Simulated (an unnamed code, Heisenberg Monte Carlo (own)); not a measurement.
# Fe3Si: a mean-field model with two kinds of site, by hand

Fe3Si holds two kinds of magnetic site. Work out the mean-field ordering temperature by hand from the computed couplings, and check the program's value.

Method: PBEsol; plane-wave spin-polarised DFT, collinear, default PAW files, exchange couplings from one run's states, in the unnamed code.

In doubt: couplings from runs with rigid moments are approximate, which bears on exchange couplings and what follows from them.

### 1. The starting structure

The structure is tetragonal, space group P4/mmm (No. 123). The conventional cell has a = 2.836 Å, b = 2.836 Å, c = 5.507 Å, α = 90.00°, β = 90.00°, γ = 90.00°. Nearest to Fe lie 4 Si at 2.41 Å and 5 Fe at 2.46 to 2.67 Å. Fe has 8 Fe at 2.46 Å and 2 Si at 2.75 Å nearest. Nearest to Si lie 10 Fe at 2.41 to 2.75 Å. Farther neighbours are not listed.

### 2. The couplings

Contents of input.yaml:

```yaml
crystal:
  lattice:
    - [2.835638, 0.0, 0.0]
    - [0.0, 2.835638, 0.0]
    - [0.0, 0.0, 11.014082]
  atoms:
    - { symbol: Fe, position: [0.5, 0.5, 0.3788825], spin: 1.2 }
    - { symbol: Fe, position: [0.5, 0.5, 0.8788825], spin: -1.2 }
    - { symbol: Fe, position: [0.0, 0.0, 0.25], spin: 2.6 }
    - { symbol: Fe, position: [0.0, 0.0, 0.75], spin: -2.6 }
    - { symbol: Fe, position: [0.5, 0.5, 0.1211175], spin: 1.2 }
    - { symbol: Fe, position: [0.5, 0.5, 0.6211175], spin: -1.2 }
    - { symbol: Si, position: [0.0, 0.0, 0.0] }
    - { symbol: Si, position: [0.0, 0.0, 0.5] }
magnetization:
  spin_polarized: true
kpoints:
  mp_grid: { grid: [12, 12, 3] }
  band_path:
    path:
      - [0.0, 0.0, 0.0]
      - [0.0, 0.5, 0.0]
      - [0.5, 0.5, 0.0]
      - [0.0, 0.0, 0.0]
      - [0.0, 0.0, 0.5]
      - [0.0, 0.5, 0.5]
      - [0.5, 0.5, 0.5]
    npoints: 11
hamiltonian:
  xc: pbesol
scf:
  occupations: { method: fermi_dirac, width: 0.15 }
  lower_state_search: "off"
output:
  write_bands: true
  eigenstates:
    nscf_kmesh: { grid: [12, 12, 3] }
    top_band: c78
    exchange_couplings: { magnetic: [{ species: Fe }] }
checkpoint:
  read: ground.run
```

The run is started by

```console
> dft run input.yaml --threads 2 --pin off --max-ram 5120MiB --backend cpu --events-out ev --progress --plain --runs-dir out
```

Numbers of over 12 decimals in the logs are rounded to 6 here.

Output:

```text
[...]
k-point 0 ↑: bands = [... 48 lower, 17.4315, 17.4541, 17.4541, 17.6786, 18.1505, 18.2059, 18.6534, 18.6534, ... 14 higher]
  k-point 1 ↑: bands = [... 48 lower, 17.4426, 17.6368, 17.6368, 17.6683, 18.1529, 18.2027, 18.5909, 18.5909, ... 14 higher]
  k-point 2 ↑: bands = [... 48 lower, 17.3405, 17.3783, 17.5768, 17.6792, 17.9787, 18.3363, 18.5082, 18.8716, ... 14 higher]
  k-point 55 ↓: bands = [... 48 lower, 17.7760, 17.7760, 18.2908, 18.5364, 18.7706, 18.7706, 19.1516, 19.1585, ... 14 higher]
[key lines of the parts left out:]
SCF converged after 3 iterations
Magnetization: 0.0000 μB (52.0000 up, 52.0000 down)
Free energy (F): -27938.646267 eV
Fermi energy:    17.905824 eV
```

Wall time 33 min (2 threads of Arm Neoverse V1, shared host); peak memory 1.8 GiB.

This run about the antiferromagnetic state, at constrained moments, gave the couplings below, with E = −Σ J_ij e_i·e_j over ordered pairs of unit vectors. The magnetic atoms fall into two kinds: Fe(A) (Fe1, Fe2, Fe5 and Fe6) and Fe(B) (Fe3 and Fe4). For one atom of each kind the table lists the shells whose term z × |J| reaches 10 % of the larger total from either end (a cut chosen so that the result stays within 4 % of the full sum); s is +1 for parallel and −1 for opposed moments in this state.

| from | to | distance (Å) | z | s | J (meV) | z s J (meV) |
| --- | --- | --- | --- | --- | --- | --- |
| Fe(A) | Fe(B) | 2.46 | 4 | +1 | 22 | 88 |
| Fe(B) | Fe(A) | 2.46 | 8 | +1 | 22 | 176 |
| Fe(B) | Fe(B) | 2.84 | 4 | +1 | -6.82 | -27.3 |

### 3. The molecular fields

Let m_A and m_B be the thermal means along each atom's own direction. Each pair counts twice, so an atom of kind a feels h_a = 2 Σ_b M_ab m_b, with M_ab the sum of z s J from a to the atoms of kind b. For classical unit spins m_a ≈ h_a/(3 k_BT) near the transition, so order sets in where k_BT = (2/3) λ, with λ the largest eigenvalue of M.

| M (meV) | to Fe(A) | to Fe(B) |
| --- | --- | --- |
| from Fe(A) | 0 | 88 |
| from Fe(B) | 176 | -27.28 |

λ = (M_AA + M_BB)/2 + √[((M_AA − M_BB)/2)² + M_AB M_BA] = -13.64 + √[(13.64)² + 15488] = 112 meV, so T = 2 × 111.6 / (3 × 0.08617) = 863 K. The program, with all shells, gives 889 K.

### 4. What came out

| Property | Result |
| --- | --- |
| largest eigenvalue of M | 112 meV |
| mean-field temperature by hand | 863 K |
| mean-field temperature of the program | 889 K |

The 2 × 2 matrix gives a mean-field temperature of 863 K, 2.9 % from the program's value. The eigenvector has m_B/m_A = 1.3: just below the transition Fe(B) carries the larger order. With fluctuations the other estimates are 551 K by Tyablikov, 543 K by Monte Carlo (own code), smoothed heat-capacity peak and 603 K by its susceptibility peak.

Caveats: On simple test lattices, Monte Carlo cells of this size put the heat-capacity peak about 5 % under the transition. In sibling runs with other settings (the kind of rotation; 1 of 1 at rigid moments) this order has 893 K in mean field. This exercise is set only for crystals whose listed pairs give the program's mean-field value within 4 %, so that agreement is no test of the method. Temperatures are for classical spins of fixed length. Moments collapsed or turned in other starts, so a Heisenberg model is a rough guide here. The cell is a computed entry of a database, at its computed volume; whether it is the phase that this substance takes at low temperature was not checked, so the results belong to this structure alone. The program's own search for lower states was off in the run that this rests on.

[Logs and program files are shortened in this print: banners, set-up blocks, solver, clock and traceback lines can be left out without a mark of their own.]

[Logs are printed without paths, hosts, clocks, repeated set-up lines and the standing remarks that a program may print on its own settings, such as how far it seeks lower states.]

[Hosts, paths, dates, database ids (printed as entryN), source tags and the programs' standing remarks are cut or masked in the printed files.]

[Where a cell is said to come from a database of computed structures, the database is the Materials Project.]
